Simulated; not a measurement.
# Bands by layer and vacuum level of the (100) face of CsCl-type YCu (slab Y3Cu4), part 2 of 2

How far below the vacuum do the levels of the (100) face of CsCl-type YCu (slab Y3Cu4) lie, and where along the normal do they sit?

DFT, PBEsol, plane-wave PAW, default files, scalar-relativistic.

So far. Step 2 (The crystal that the slab is cut from): At -2.2 GPa the cell is away from the equilibrium volume of this level: left free, it would shrink.

### 4. Layer-resolved bands, DOS and potential (continued)

Shapes are the site's partial DOS without matrix elements, which overweights lines from ligand s bands. The intensity by emission energy less the core level's binding energy, zero at the Fermi level; read off at these points; values in % of the unpolarised maximum:

| emission energy less the core level's binding energy (eV) | Cu L-alpha | Y L-beta2 |
| --- | --- | --- |
| -24.0 | 0.0665 | 1.34 |
| -23.0 | 0.107 | 2.24 |
| -22.0 | 0.105 | 2.10 |
| -21.0 | 0.0802 | 1.30 |
| -20.0 | 0.0785 | 0.920 |
| -19.0 | 0.0844 | 0.796 |
| -18.0 | 0.0941 | 0.779 |
| -17.0 | 0.107 | 0.818 |
| -16.0 | 0.123 | 0.896 |
| -15.0 | 0.144 | 1.01 |
| -14.0 | 0.171 | 1.17 |
| -13.0 | 0.207 | 1.39 |
| -12.0 | 0.255 | 1.68 |
| -11.0 | 0.323 | 2.09 |
| -10.0 | 0.422 | 2.69 |
| -9.0 | 0.575 | 3.62 |
| -8.0 | 0.830 | 5.15 |
| -7.0 | 1.31 | 8.04 |
| -6.0 | 2.37 | 14.5 |
| -5.0 | 5.74 | 32.1 |
| -4.0 | 25.9 | 73.2 |
| -3.0 | 99.1 | 97.1 |
| -2.0 | 30.9 | 91.7 |
| -1.0 | 7.38 | 97.6 |
| -0.7 | 5.76 | 99.9 |
| 0.0 | 3.43 | 80.3 |
| 1.0 | 1.46 | 29.4 |

Sums over each group's atoms; left-over states aren't shared out by site. Site centres, by row:

| group | element | shell | occupied states | centre of occupied part (eV) | centre up to the window's top (eV) |
| --- | --- | --- | --- | --- | --- |
| layer 1 | Cu | 4s | 1.071 | -3.185 | -2.527 |
| layer 1 | Cu | 3d | 9.734 | -2.82 | -2.746 |
| layer 2 | Y | 5s | 0.8179 | -3.634 | -2.52 |
| layer 2 | Y | 4p | 5.898 | -22.55 | -22.55 |
| layer 2 | Y | 4d | 2.372 | -2.305 | -0.116 |
| layer 3 | Cu | 4s | 0.951 | -4.245 | -3.656 |
| layer 3 | Cu | 3d | 9.691 | -3.065 | -2.985 |
| middle | Y | 5s | 0.8401 | -3.539 | -2.695 |
| middle | Y | 4p | 5.902 | -22.62 | -22.62 |
| middle | Y | 4d | 2.316 | -2.334 | -0.1338 |
| other layers | Cu | 4s | 2.022 | -3.684 | -3.043 |
| other layers | Cu | 3d | 19.42 | -2.942 | -2.865 |
| other layers | Y | 5s | 0.8179 | -3.634 | -2.52 |
| other layers | Y | 4p | 5.898 | -22.55 | -22.55 |
| other layers | Y | 4d | 2.372 | -2.305 | -0.116 |

Window up to 2.5 eV. Shell moments, by row:

| element | shell | occupied states an atom | centre of occupied part (eV) | rms width of occupied part (eV) | centre up to the window's top (eV) | rms width up to the window's top (eV) |
| --- | --- | --- | --- | --- | --- | --- |
| Cu | 4s | 1.011 | -3.684 | 3.453 | -3.043 | 3.644 |
| Cu | 4p* | 0.09051 | -1.373 | 1.494 | 0.4635 | 1.409 |
| Cu | 3d | 9.712 | -2.942 | 0.7843 | -2.865 | 0.9519 |
| Y | 5s | 0.8253 | -3.602 | 3.226 | -2.576 | 3.538 |
| Y | 4p | 5.899 | -22.57 | 0.1885 | -22.57 | 0.1885 |
| Y | 5p* | 0.1665 | -2.206 | 1.58 | -0.1327 | 1.914 |
| Y | 4d | 2.353 | -2.314 | 2.8 | -0.1219 | 2.545 |

Recipe: projected DOS times atomic cross section and asymmetry factor (unpolarised light, 54.7° from the beam), occupied states only, Fermi edge at 77 K, a Lorentzian width of 0.1 eV growing by 0.05 eV per eV of binding energy, and a resolution of 0.2 eV. Each atom is damped by exp[−depth/(λ cos θ)], θ = 45° from the normal, λ from the universal curve. Curves are cut 10 eV under the photon energy, above any shell that the free atom's threshold puts out of reach, or at the lower edge of the window: 11.2 eV at 21.2 eV, 24.8 eV at 40.8 eV, 24.8 eV at 1486.7 eV and 24.8 eV at 5950 eV. A star in tables and legends marks shells that hold the states left over by the projection (0.9 % of the filled ones), a stand-in for orbitals that the files don't project on. Matrix elements of the solid and inelastic losses aren't modelled, nor non-dipole terms, which matter above 3 keV.

How the area divides among the shells (%):

| shell | 21.2 eV | 40.8 eV | 1486.7 eV | 5950 eV |
| --- | --- | --- | --- | --- |
| Cu 4s | 0.2 | 0.3 | 1.6 | 4.3 |
| Cu 3d | 52.3 | 73.2 | 43.9 | 10.1 |
| Y 5s | 0.1 | 0.1 | 0.7 | 2.2 |
| Y 4p | 0.0 | 21.6 | 49.7 | 81.6 |
| Y 4d | 47.3 | 4.8 | 4.0 | 1.6 |

Regions along c: top from 14.8 to 21.1 Å, middle from 9.9 to 14.5 Å.

States with weight above 0.08 nearest the zero at M of the zone, within the window kept, -6.4 to 2.8 eV (levels that the program groups as degenerate share a row):

| E (eV) | weight, total | weight, top | weight, middle |
| --- | --- | --- | --- |
| -2.47 | 1.00 | 0.50 | 0.00 |
| -2.11 | 1.00 | 0.20 | 0.58 |
| -2.08 | 1.00 | 0.36 | 0.27 |
| -1.95 | 1.00 | 0.24 | 0.50 |
| -1.45 | 2.00 | 0.26 | 1.33 |
| -0.64 | 2.00 | 0.50 | 0.84 |
| 0.64 | 2.00 | 0.84 | 0.31 |
| 1.07 | 2.00 | 0.70 | 0.55 |
| 1.29 | 1.00 | 0.10 | 0.74 |
| 1.75 | 1.00 | 0.24 | 0.46 |

States with weight above 0.08 nearest the zero at Γ of the zone, within the window kept, -6.4 to 2.8 eV (levels that the program groups as degenerate share a row):

| E (eV) | weight, total | weight, top | weight, middle |
| --- | --- | --- | --- |
| -2.66 | 2.00 | 0.98 | 0.04 |
| -2.65 | 2.00 | 0.98 | 0.05 |
| -2.02 | 1.00 | 0.29 | 0.38 |
| -1.21 | 1.00 | 0.40 | 0.16 |
| -0.24 | 1.00 | 0.34 | 0.29 |
| 0.33 | 1.00 | 0.15 | 0.66 |
| 0.35 | 1.00 | 0.04 | 0.92 |
| 0.50 | 1.00 | 0.45 | 0.07 |
| 0.51 | 1.00 | 0.42 | 0.14 |
| 1.97 | 2.00 | 0.33 | 1.23 |

States with weight above 0.08 nearest the zero at X of the zone, within the window kept, -6.4 to 2.8 eV (levels that the program groups as degenerate share a row):

| E (eV) | weight, total | weight, top | weight, middle |
| --- | --- | --- | --- |
| -1.69 | 1.00 | 0.47 | 0.06 |
| -1.62 | 1.00 | 0.43 | 0.14 |
| -1.58 | 1.00 | 0.31 | 0.35 |
| -0.35 | 1.00 | 0.34 | 0.32 |
| 0.60 | 1.00 | 0.12 | 0.74 |
| 0.72 | 1.00 | 0.23 | 0.50 |
| 0.88 | 1.00 | 0.21 | 0.50 |
| 1.41 | 1.00 | 0.21 | 0.52 |
| 1.47 | 1.00 | 0.45 | 0.07 |
| 1.73 | 1.00 | 0.37 | 0.24 |

The largest force component on a free atom is 0.007 eV/Å, so the atoms are at rest for these settings too. At the Fermi level the DOS is 6.23 states/eV a cell, and on the broadened curves Y 4d holds 61 % of the total there.

### 5. What came out

```
work function                                                                 : 4.37 eV
states held at the top                                                        : -1.69 eV at X (47 % on each face); -2.47 eV at M (50 % on each face); -2.47 eV at M (50 % on each face); -2.65 eV at Γ (49 % on each face)
Cu 3d centre of the filled part above −10 eV, from the plotted curve, layer 1 : -2.80 eV
Cu 3d centre of the filled part above −10 eV, from the plotted curve, layer 3 : -3.04 eV
Y 4d centre of the filled part above −10 eV, from the plotted curve, middle   : -2.02 eV
```

**Reading.** The Fermi level of the (100) face of CsCl-type YCu (slab Y3Cu4) lies 4.37 eV below the vacuum. 9 levels of weight over 0.3 between −3.0 and 2.8 eV at the labelled points keep to the outer layers (over 36 % in the top region, under 6 % in the middle), as surface states do (in so thin a slab a quantum-well level with a node in the middle can look the same); of these the nearest to the zero is at -1.69 eV (X). At 21.2 eV the valence spectrum has its highest listed peaks within 10.8 eV at 0.1 eV (Y 4d) and 3.0 eV (Cu 3d). At 1486.7 eV the valence spectrum has its highest listed peak within 13 eV at 2.9 eV (Cu 3d). The shell named is the one with most of the intensity, cross sections included, not always the one with most states there. The structure comes from a computed Materials Project entry, not from a measurement. Small or evenly spaced maxima in the DOS and spectra can be ripples of the k-mesh or the slab's few quantum-well levels. The slab's own atoms span 9.8 Å, so bulk bands appear as a few quantum-well levels, and states of the two faces can mix.

Run times and hardware (PBEsol, cutoff 420 eV), all on 2 threads of Arm Neoverse V1, shared host:

| run | formula | atoms | k-mesh | wall time |
| --- | --- | --- | --- | --- |
| SCF | YCu | 2 | 8×8×8 | 0.85 s |
| relaxation of atoms | Y3Cu4 | 7 | 10×10×1 | 43 s |
| SCF, states at listed k-points, fields at the nuclei and DOS | Y3Cu4 | 7 | 12×12×1 | 42 s |

[Logs are printed without paths, hosts, clocks, repeated set-up lines and the standing remarks that a program may print on its own settings, such as how far it seeks lower states.]

[Hosts, paths, dates, database ids (printed as entryN), source tags and the programs' standing remarks are cut or masked in the printed files.]

[Maps of the electrostatic potential energy from the program leave out the sawtooth potential of an applied field or a dipole correction, so their vacuum need not be flat; work functions include it.]
